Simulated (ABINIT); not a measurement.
# SnS2 (I-42d): G0W0 with ABINIT, start to end, part 2 of 3

Wanted: ground state, empty states, screening and self-energy for SnS2 (I-42d).

ABINIT 10.8.3; PBEsol and many-body steps on it, plane waves. Known limits of the many-body steps: not at the basis limit; no spin-orbit coupling; coarse k mesh.

So far. Step 2 (Ground state): The gap is direct, at Γ.

## 3. Bands along the symmetry lines

Level of this step: DFT, PBEsol, plane waves, norm-conserving pseudopotentials (ABINIT).

The cheap functional maps the bands first; the places of the edges decide which points the dearer methods must see.

The input, run.abi:

```
acell 3*1.0 Angstrom
rprim 
  -2.963248524800 2.963248524800 4.911119357700
  2.963248524800 -2.963248524800 4.911119357700
  2.963248524800 2.963248524800 -4.911119357700
ntypat 2
znucl 50 16
natom 6
typat 1 1 2 2 2 2
xred 
  0.750000000000 0.250000000000 0.500000000000
  0.000000000000 0.000000000000 0.000000000000
  0.875000000000 0.880262000000 0.505262000000
  0.119738000000 0.625000000000 0.994738000000
  0.375000000000 0.369738000000 0.494738000000
  0.630262000000 0.125000000000 0.005262000000
pp_dirpath "pseudos"
pseudos "Sn.upf, S.upf"
ecut 38
iscf -2
irdden 1
kptopt 0
nkpt 40
kpt 
  0.00000000 0.00000000 0.00000000
  0.00000000 0.00000000 0.12500000
  0.00000000 0.00000000 0.25000000
  0.00000000 0.00000000 0.37500000
  0.00000000 0.00000000 0.50000000
  0.06250000 0.06250000 0.43750000
  0.12500000 0.12500000 0.37500000
  0.18750000 0.18750000 0.31250000
  0.25000000 0.25000000 0.25000000
  0.18750000 0.31250000 0.18750000
  0.12500000 0.37500000 0.12500000
  0.06250000 0.43750000 0.06250000
  0.00000000 0.50000000 0.00000000
  0.00000000 0.37500000 0.00000000
  0.00000000 0.25000000 0.00000000
  0.00000000 0.12500000 0.00000000
  0.00000000 0.00000000 0.00000000
  0.12500000 0.12500000 -0.12500000
  0.25000000 0.25000000 -0.25000000
  0.37500000 0.37500000 -0.37500000
  0.50000000 0.50000000 -0.50000000
  0.46025386 0.53974614 -0.46025386
  0.42050773 0.57949227 -0.42050773
  0.38076160 0.61923840 -0.38076160
  0.34101546 0.65898454 -0.34101546
  -0.34101546 0.34101546 0.34101546
  -0.25576160 0.25576160 0.25576160
  -0.17050773 0.17050773 0.17050773
  -0.08525386 0.08525386 0.08525386
  0.00000000 0.00000000 0.00000000
  -0.00000000 0.00000000 0.50000000
  -0.04550773 0.04550773 0.50000000
  -0.09101547 0.09101547 0.50000000
  -0.13652320 0.13652320 0.50000000
  -0.18203093 0.18203093 0.50000000
  0.50000000 0.50000000 -0.18203093
  0.50000000 0.50000000 -0.26152320
  0.50000000 0.50000000 -0.34101547
  0.50000000 0.50000000 -0.42050773
  0.50000000 0.50000000 -0.50000000
istwfk *1
nband 46
nbdbuf 7
tolwfr 1e-07
nstep 50
prtwf 0
prtvol 0
indata_prefix "in"
outdata_prefix "out"
tmpdata_prefix "tmp"
```

Command:

```sh
$ OMP_NUM_THREADS=1 mpirun -n 4 abinit run.abi > log
```

Numbers of over 12 decimals in the logs are rounded to 6 here.

Log:

```text
.Version 10.8.3 of ABINIT. v10.8.2 released Aug 2026.

 Symmetries : space group I-4 2 d (#122); Bravais tI (body-center tetrag.)
[... echo of the input left out ...]
== DATASET  1 ==================================================================
-   mpi_nproc: 4, omp_nthreads: 1 (-1 if OMP is not activated)

--- !DatasetInfo
iteration_state: {dtset: 1, }
dimensions: {natom: 6, nkpt: 40, mband: 46, nsppol: 1, nspinor: 1, nspden: 1, mpw: 13070, }
cutoff_energies: {ecut:  38.0, pawecutdg:  -1.0, }
electrons: {nelect:   6.80000000E+01, charge:   0.00000000E+00, occopt:   1.00000000E+00, tsmear:   1.00000000E-02, }

 Real(R)+Recip(G) space primitive vectors, cartesian coordinates (Bohr,Bohr^-1):
 R(1)= -5.5997282  5.5997282  9.2806706  G(1)=  0.0000000  0.0892900  0.0538754
 R(2)=  5.5997282 -5.5997282  9.2806706  G(2)=  0.0892900  0.0000000  0.0538754
 R(3)=  5.5997282  5.5997282 -9.2806706  G(3)=  0.0892900  0.0892900  0.0000000
 Unit cell volume ucvol=  1.1640543E+03 bohr^3
 Angles (23,13,12)=  1.25356509E+02  1.25356509E+02  8.09483622E+01 degrees

 getcut: wavevector=  0.0000  0.0000  0.0000  ngfft=  72  72  72
         ecut(hartree)=     38.000   => boxcut(ratio)=   2.12681

--- Pseudopotential description ------------------------------------------------
- Sn Generated using ONCVPSP code by D. R. Hamann
- 50.00000  22.00000  180301                  znucl, zion, pspdat
12 -116133 2 -1 1628                          pspcod,pspxc,lmax,lloc,mmax
     nproj     2     2     2
  pspatm : epsatm=   27.40034533
         --- l  ekb(1:nproj) -->
             0    9.713037   -0.634809
             1    4.010174   -0.276233
             2   -2.400688   -0.611864
 pspatm: atomic psp has been read  and splines computed

- S Generated using ONCVPSP code by D. R. Hamann
- 16.00000   6.00000  180301                  znucl, zion, pspdat
12 -116133 2 -1 1146                          pspcod,pspxc,lmax,lloc,mmax
     nproj     2     2     2
  pspatm : epsatm=    8.71840686
         --- l  ekb(1:nproj) -->
[...]
pspatm: atomic psp has been read  and splines computed

--------------------------------------------------------------------------------

================================================================================
 prteigrs : about to open file out_EIG
 Non-SCF case, kpt    1 (  0.00000  0.00000  0.00000), residuals and eigenvalues=
  3.57E-08  7.97E-08  3.47E-08  1.10E-08  2.48E-08  7.72E-08  1.96E-08  4.77E-08
  4.74E-08  6.11E-08  7.49E-08  6.73E-08  2.53E-08  5.76E-08  9.83E-08  4.56E-08
  2.68E-08  8.58E-08  7.13E-08  5.78E-08  8.88E-08  7.61E-08  7.81E-08  4.53E-08
[...]
7.95E-08  8.35E-08  4.35E-07  8.64E-07  2.83E-05  7.82E-06
 -4.6494E+00 -4.6494E+00 -3.0262E+00 -3.0262E+00 -3.0257E+00 -3.0257E+00
 -3.0257E+00 -3.0257E+00 -6.8779E-01 -6.8683E-01 -6.8683E-01 -6.8588E-01
[...]
3.6357E-01  3.8387E-01  3.9447E-01  3.9997E-01
[...]
Non-SCF case, kpt   39 (  0.50000  0.50000 -0.42051), residuals and eigenvalues=
[...]
Non-SCF case, kpt   40 (  0.50000  0.50000 -0.50000), residuals and eigenvalues=
[...]
--- !ResultsGS
iteration_state: {dtset: 1, }
comment   : Summary of ground state results
lattice_vectors:
- [ -5.5997282,   5.5997282,   9.2806706, ]
- [  5.5997282,  -5.5997282,   9.2806706, ]
- [  5.5997282,   5.5997282,  -9.2806706, ]
lattice_lengths: [  12.20019,   12.20019,   12.20019, ]
lattice_angles: [125.357, 125.357,  80.948, ] # degrees, (23, 13, 12)
lattice_volume:   1.1640543E+03
convergence: {deltae:  0.000E+00, res2:  0.000E+00, residm:  9.986E-08, diffor:  0.000E+00, }
etotal    :  -4.86972719E+02
entropy   :   0.00000000E+00
fermie    :   8.46196912E-02
cartesian_stress_tensor: null
pressure_GPa: null
xred      :
- [  7.5000E-01,   2.5000E-01,   5.0000E-01, Sn]
- [  0.0000E+00,   0.0000E+00,   0.0000E+00, Sn]
- [  8.7500E-01,   8.8026E-01,   5.0526E-01,  S]
- [  1.1974E-01,   6.2500E-01,   9.9474E-01,  S]
- [  3.7500E-01,   3.6974E-01,   4.9474E-01,  S]
- [  6.3026E-01,   1.2500E-01,   5.2620E-03,  S]
cartesian_forces: null
force_length_stats: {min: null, max: null, mean: null, }

 Integrated electronic density in atomic spheres:
 ------------------------------------------------
 Atom  Sphere_radius  Integrated_density
[...]
================================================================================

 ----iterations are completed or convergence reached----

 Mean square residual over all n,k,spin=   50.045E-09; max=  99.856E-09
 reduced coordinates (array xred) for    6 atoms
[...]
0.375000000000      0.369738000000      0.494738000000
       0.630262000000      0.125000000000      0.005262000000

 cartesian coordinates (angstrom) at end:
[...]
5      1.450439     1.481624     1.227780
    6     -1.481624     1.512809     3.683340
 length scales=  1.889726125908  1.889726125908  1.889726125908 bohr
              =  1.000000000000  1.000000000000  1.000000000000 angstroms
 prteigrs : about to open file out_EIG
 Eigenvalues (hartree) for nkpt=  40  k points:
 kpt#   1, nband= 46, wtk=  1.00000, kpt=  0.0000  0.0000  0.0000 (reduced coord)
[...]
kpt#   2, nband= 46, wtk=  1.00000, kpt=  0.0000  0.0000  0.1250 (reduced coord)
[...]
kpt#   3, nband= 46, wtk=  1.00000, kpt=  0.0000  0.0000  0.2500 (reduced coord)
[...]
kpt#  39, nband= 46, wtk=  1.00000, kpt=  0.5000  0.5000 -0.4205 (reduced coord)
[...]
0.34451    0.34451    0.35604    0.35606    0.41107    0.41294
 kpt#  40, nband= 46, wtk=  1.00000, kpt=  0.5000  0.5000 -0.5000 (reduced coord)
[...]
-0.02912   -0.02912    0.01601    0.01601    0.02323    0.02323    0.03177    0.03177
   0.07125    0.07125    0.18101    0.18101    0.20772    0.20772    0.25568    0.25568
   0.34470    0.34470    0.35769    0.35771    0.42102    0.42569

== END DATASET(S) ==============================================================
================================================================================

 -outvars: echo values of variables after computation  --------
            nband          46
             nkpt          40
          spgroup         122
 [... the other variables as echoed above ...]

 Calculation completed.
```

Wall time 2.4 min (4 MPI ranks of Arm Neoverse V1, shared host); peak memory 0.76 GiB; 9.4 min of CPU time.

Numbers from this step:

| Property | Result |
| --- | --- |
| gap | 1.853 eV |
| k of the valence top | 0, 0, 0 |
| k of the conduction bottom | 0, 0, 0 |
| least direct gap | 1.853 eV |

The gap is 1.853 eV, as in the run before at this level.

Electronic bands along the path, in eV, zero at the top of the highest filled band:

```csv
point,band 31,band 32,band 33,band 34,band 35,band 36,band 37,band 38
Γ,-1.38,-0.26,-0.26,0.00,1.85,3.02,3.25,5.17
halfway,-1.02,-0.62,-0.42,-0.31,2.55,3.01,3.98,4.77
X,-0.63,-0.63,-0.17,-0.17,2.48,2.48,4.50,4.50
halfway,-0.59,-0.59,-0.26,-0.26,2.52,2.52,4.49,4.49
P,-0.49,-0.49,-0.40,-0.40,2.56,2.56,4.47,4.47
halfway,-0.73,-0.59,-0.41,-0.23,2.57,2.82,4.42,4.69
N,-0.85,-0.72,-0.46,-0.22,2.79,3.02,4.40,4.57
halfway,-1.18,-0.75,-0.36,-0.14,2.44,3.08,3.82,4.70
Γ,-1.38,-0.26,-0.26,0.00,1.85,3.02,3.25,5.17
halfway,-1.44,-0.74,-0.39,-0.39,2.47,2.89,3.88,4.15
M,-1.44,-1.44,-0.36,-0.36,2.62,2.62,3.35,3.35
halfway,-1.37,-1.04,-0.43,-0.28,2.62,2.75,3.39,3.64
S,-1.17,-0.63,-0.60,-0.12,2.67,2.96,3.56,4.23
jump to S0,-1.17,-0.63,-0.60,-0.12,2.67,2.96,3.56,4.23
halfway,-1.04,-0.66,-0.51,-0.19,2.57,3.17,3.96,4.60
Γ,-1.38,-0.26,-0.26,0.00,1.85,3.02,3.25,5.17
jump to X,-0.63,-0.63,-0.17,-0.17,2.48,2.48,4.50,4.50
halfway,-0.65,-0.65,-0.20,-0.20,2.54,2.54,4.56,4.56
R,-0.74,-0.74,-0.27,-0.27,2.66,2.66,4.41,4.41
jump to G,-0.74,-0.74,-0.27,-0.27,2.66,2.66,4.41,4.41
halfway,-1.05,-1.05,-0.34,-0.34,2.71,2.71,3.67,3.67
M,-1.44,-1.44,-0.36,-0.36,2.62,2.62,3.35,3.35
```

## 4. Empty states on the mesh, 2×2×2 mesh, 715 bands

The sums over transitions need many empty states on a uniform mesh; this step solves for them.

The input, run.abi:

```
acell 3*1.0 Angstrom
rprim 
  -2.963248524800 2.963248524800 4.911119357700
  2.963248524800 -2.963248524800 4.911119357700
  2.963248524800 2.963248524800 -4.911119357700
ntypat 2
znucl 50 16
natom 6
typat 1 1 2 2 2 2
xred 
  0.750000000000 0.250000000000 0.500000000000
  0.000000000000 0.000000000000 0.000000000000
  0.875000000000 0.880262000000 0.505262000000
  0.119738000000 0.625000000000 0.994738000000
  0.375000000000 0.369738000000 0.494738000000
  0.630262000000 0.125000000000 0.005262000000
pp_dirpath "pseudos"
pseudos "Sn.upf, S.upf"
ecut 38
ngkpt 2 2 2
nshiftk 1
shiftk 0 0 0
kptopt 1
chksymbreak 0
iscf -2
irdden 1
istwfk *1
nband 715
nbdbuf 64
tolwfr 1e-09
nstep 60
prtvol 0
indata_prefix "in"
outdata_prefix "out"
tmpdata_prefix "tmp"
```

Log:

```text
.Version 10.8.3 of ABINIT. v10.8.2 released Aug 2026.

 Symmetries : space group I-4 2 d (#122); Bravais tI (body-center tetrag.)
[... echo of the input left out ...]
== DATASET  1 ==================================================================
-   mpi_nproc: 4, omp_nthreads: 1 (-1 if OMP is not activated)

--- !DatasetInfo
iteration_state: {dtset: 1, }
dimensions: {natom: 6, nkpt: 4, mband: 715, nsppol: 1, nspinor: 1, nspden: 1, mpw: 13036, }
cutoff_energies: {ecut:  38.0, pawecutdg:  -1.0, }
electrons: {nelect:   6.80000000E+01, charge:   0.00000000E+00, occopt:   1.00000000E+00, tsmear:   1.00000000E-02, }

 Real(R)+Recip(G) space primitive vectors, cartesian coordinates (Bohr,Bohr^-1):
 R(1)= -5.5997282  5.5997282  9.2806706  G(1)=  0.0000000  0.0892900  0.0538754
 R(2)=  5.5997282 -5.5997282  9.2806706  G(2)=  0.0892900  0.0000000  0.0538754
 R(3)=  5.5997282  5.5997282 -9.2806706  G(3)=  0.0892900  0.0892900  0.0000000
 Unit cell volume ucvol=  1.1640543E+03 bohr^3
 Angles (23,13,12)=  1.25356509E+02  1.25356509E+02  8.09483622E+01 degrees

 getcut: wavevector=  0.0000  0.0000  0.0000  ngfft=  72  72  72
         ecut(hartree)=     38.000   => boxcut(ratio)=   2.12681

--- Pseudopotential description ------------------------------------------------
- Sn Generated using ONCVPSP code by D. R. Hamann
- 50.00000  22.00000  180301                  znucl, zion, pspdat
12 -116133 2 -1 1628                          pspcod,pspxc,lmax,lloc,mmax
     nproj     2     2     2
  pspatm : epsatm=   27.40034533
         --- l  ekb(1:nproj) -->
             0    9.713037   -0.634809
             1    4.010174   -0.276233
             2   -2.400688   -0.611864
 pspatm: atomic psp has been read  and splines computed

- S Generated using ONCVPSP code by D. R. Hamann
- 16.00000   6.00000  180301                  znucl, zion, pspdat
12 -116133 2 -1 1146                          pspcod,pspxc,lmax,lloc,mmax
     nproj     2     2     2
  pspatm : epsatm=    8.71840686
         --- l  ekb(1:nproj) -->
[...]
pspatm: atomic psp has been read  and splines computed

--------------------------------------------------------------------------------

================================================================================
 prteigrs : about to open file out_EIG
 Non-SCF case, kpt    1 (  0.00000  0.00000  0.00000), residuals and eigenvalues=
  2.21E-10  2.00E-10  2.02E-10  1.63E-10  2.44E-10  2.22E-10  1.95E-10  2.37E-10
  3.31E-10  2.23E-10  3.01E-10  2.91E-10  3.37E-10  4.26E-10  3.49E-10  2.21E-10
  2.80E-10  2.43E-10  8.55E-11  6.65E-11  1.04E-10  9.23E-11  5.63E-11  5.78E-11
[...]
-4.6494E+00 -4.6494E+00 -3.0262E+00 -3.0262E+00 -3.0257E+00 -3.0257E+00
 -3.0257E+00 -3.0257E+00 -6.8779E-01 -6.8683E-01 -6.8683E-01 -6.8588E-01
 -6.8472E-01 -6.8472E-01 -6.8322E-01 -6.8300E-01 -6.8237E-01 -6.8231E-01
[...]
5.0999E+00  5.1164E+00  5.1169E+00  5.1182E+00  5.1196E+00  5.1225E+00
  5.1255E+00  5.1262E+00  5.1339E+00  5.1440E+00  5.1519E+00  5.1558E+00
  5.1643E+00
 prteigrs : prtvol=0 or 1, do not print more k-points.

--- !ResultsGS
iteration_state: {dtset: 1, }
comment   : Summary of ground state results
lattice_vectors:
- [ -5.5997282,   5.5997282,   9.2806706, ]
- [  5.5997282,  -5.5997282,   9.2806706, ]
- [  5.5997282,   5.5997282,  -9.2806706, ]
lattice_lengths: [  12.20019,   12.20019,   12.20019, ]
lattice_angles: [125.357, 125.357,  80.948, ] # degrees, (23, 13, 12)
lattice_volume:   1.1640543E+03
convergence: {deltae:  0.000E+00, res2:  0.000E+00, residm:  9.969E-10, diffor:  0.000E+00, }
etotal    :  -4.86972719E+02
entropy   :   0.00000000E+00
fermie    :   8.46196912E-02
cartesian_stress_tensor: null
pressure_GPa: null
xred      :
- [  7.5000E-01,   2.5000E-01,   5.0000E-01, Sn]
- [  0.0000E+00,   0.0000E+00,   0.0000E+00, Sn]
- [  8.7500E-01,   8.8026E-01,   5.0526E-01,  S]
- [  1.1974E-01,   6.2500E-01,   9.9474E-01,  S]
- [  3.7500E-01,   3.6974E-01,   4.9474E-01,  S]
- [  6.3026E-01,   1.2500E-01,   5.2620E-03,  S]
cartesian_forces: null
force_length_stats: {min: null, max: null, mean: null, }

 Integrated electronic density in atomic spheres:
 ------------------------------------------------
 Atom  Sphere_radius  Integrated_density
[...]
================================================================================

 ----iterations are completed or convergence reached----

 Mean square residual over all n,k,spin=   26.962E-11; max=  99.686E-11
 reduced coordinates (array xred) for    6 atoms
[...]
0.630262000000      0.125000000000      0.005262000000

 cartesian coordinates (angstrom) at end:
    1      0.000000     2.963249     2.455560
    2      0.000000     0.000000     0.000000
    3      1.512809     1.481624     6.138899
    4      4.444873     1.450439    -1.227780
    5      1.450439     1.481624     1.227780
    6     -1.481624     1.512809     3.683340
 length scales=  1.889726125908  1.889726125908  1.889726125908 bohr
              =  1.000000000000  1.000000000000  1.000000000000 angstroms
 prteigrs : about to open file out_EIG
 Eigenvalues (hartree) for nkpt=   4  k points:
 kpt#   1, nband=715, wtk=  0.12500, kpt=  0.0000  0.0000  0.0000 (reduced coord)
[...]
5.06203    5.06207    5.08090    5.08100    5.09676    5.09936    5.09994    5.11644
   5.11689    5.11822    5.11964    5.12249    5.12547    5.12620    5.13387    5.14404
   5.15186    5.15581    5.16435
 prteigrs : prtvol=0 or 1, do not print more k-points.

== END DATASET(S) ==============================================================
================================================================================

 -outvars: echo values of variables after computation  --------
            nband         715
             nkpt           4
          spgroup         122
 [... the other variables as echoed above ...]

 Calculation completed.
```

Run time: 20 min. Hardware: 4 MPI ranks; peak memory 1.4 GiB; 78 min of CPU time.

Numbers from this step:

* gap: 1.853 eV
* k of the valence top: 0, 0, 0
* k of the conduction bottom: 0, 0, 0
* least direct gap: 1.853 eV
* k points computed: 4
* lowest point of the top converged band, above the valence top: 127.2130 eV

On this mesh the gap is 1.853 eV.

## 5. Screening, 2×2×2 mesh, 459 bands, screening to 157 eV

The RPA dielectric matrix is built and inverted for each q.

This step: RPA screening on PBEsol, plane waves, norm-conserving pseudopotentials.

Changes to run.abi since step 4:

```diff
@@ -24,10 +24,11 @@
 chksymbreak 0
-iscf -2
-irdden 1
 istwfk *1
-nband 715
-nbdbuf 64
-tolwfr 1e-09
-nstep 60
-prtvol 0
+occopt 1
+irdwfk 1
+optdriver 3
+nband 459
+ecuteps 5.77
+inclvkb 2
+awtr 1
+symchi 1
 indata_prefix "in"
```

Log:

```text
.Version 10.8.3 of ABINIT. v10.8.2 released Aug 2026.

 Symmetries : space group I-4 2 d (#122); Bravais tI (body-center tetrag.)
[... echo of the input left out ...]
== DATASET  1 ==================================================================
-   mpi_nproc: 4, omp_nthreads: 1 (-1 if OMP is not activated)

--- !DatasetInfo
iteration_state: {dtset: 1, }
dimensions: {natom: 6, nkpt: 4, mband: 459, nsppol: 1, nspinor: 1, nspden: 1, mpw: 13036, }
cutoff_energies: {ecut:  38.0, pawecutdg:  -1.0, }
electrons: {nelect:   6.80000000E+01, charge:   0.00000000E+00, occopt:   1.00000000E+00, tsmear:   1.00000000E-02, }

 SCREENING: Calculation of the susceptibility and dielectric matrices

 Based on a program developped by R.W. Godby, V. Olevano, G. Onida, and L. Reining.
 Incorporated in ABINIT by V. Olevano, G.-M. Rignanese, and M. Torrent.
.Using double precision arithmetic ; gwpc =  8

[... cell and pseudopotentials left out ...]
--------------------------------------------------------------------------------

 ==== K-mesh for the wavefunctions ====
 Number of points in the irreducible wedge :     4
[... list of points left out ...]
 Together with  8 symmetry operations and time-reversal symmetry
 yields     8 points in the full Brillouin Zone.

 ==== Q-mesh for the screening function ====
 Number of points in the irreducible wedge :     4
[... list of points left out ...]
 Together with  8 symmetry operations and time-reversal symmetry
 yields     8 points in the full Brillouin Zone.

 setmesh: FFT mesh size selected  =    72x   72x   72
          total number of points  =       373248

 vcoul_init : cutoff-mode = AUXILIARY_FUNCTION
 q-points for optical limit:   1
     1)      0.000010    0.000020    0.000030

- screening: taking advantage of time-reversal symmetry
- Maximum band index for partially occupied states nbvw = 34
- Remaining bands to be divided among processors   nbcw = 425
- Number of bands treated by each node ~106

 Number of electrons calculated from density =   68.0000; Expected =   68.0000
 average of density, n =  0.058417
 r_s =    1.5988
 omega_plasma =   23.3144 [eV]

 calculating chi0 at frequencies [eV] :
  1    0.000000E+00    0.000000E+00
  2    0.000000E+00    2.331436E+01

--------------------------------------------------------------------------------
  q-point number  1        q = ( 0.000000, 0.000000, 0.000000) [r.l.u.]
--------------------------------------------------------------------------------
[... chi0 elements left out ...]
 For q-point:  0.000010 0.000020 0.000030
  dielectric constant =   6.0329
  dielectric constant without local fields =   7.8098

  Average fulfillment of the sum rule on Im[epsilon] for q-point    1 :     76.35  [%]
[... wings left out ...]
  q-point number  2        q = ( 0.500000, 0.000000, 0.000000) [r.l.u.]
--------------------------------------------------------------------------------
[... chi0 elements left out ...]
  Average fulfillment of the sum rule on Im[epsilon] for q-point    2 :     79.20  [%]

 [... 2 further q-points ...]
```

Wall time 13 min (4 MPI ranks); peak memory 14 GiB.

This step gave:

```
ε∞ with local fields, on this mesh, along the program's q direction : 6.033
the same without local fields                                       : 7.810
plasma frequency                                                    : 23.31 eV
plane waves in the screening matrix                                 : 767
```

Local fields lower ε∞ by 23 %. On a Γ-centred mesh this coarse the value itself is usually too large, while a short band sum pulls it down.

(Part 2 of 3 ends here.)

[Paths, hosts, dates, memory and timing lines, banners, echoed tables and standing remarks are left out of the program output.]

[Logs are printed without paths, hosts, clocks, repeated set-up lines and the standing remarks that a program may print on its own settings, such as how far it seeks lower states.]

[Runs of the session that timed out or met a known fault of the program may be left out.]

[Hosts, paths, dates, database ids (printed as entryN), source tags and the programs' standing remarks are cut or masked in the printed files.]

[G0W0 gaps are taken among the corrected bands and points alone; a level outside them can change the order at an edge.]

[Where the unnamed code stands beside ABINIT at settings called matched, ABINIT's density can come from a denser mesh and the files from another edition; pairs whose starting gaps differed by over 0.03 eV were left out, so agreement reads better than it is.]
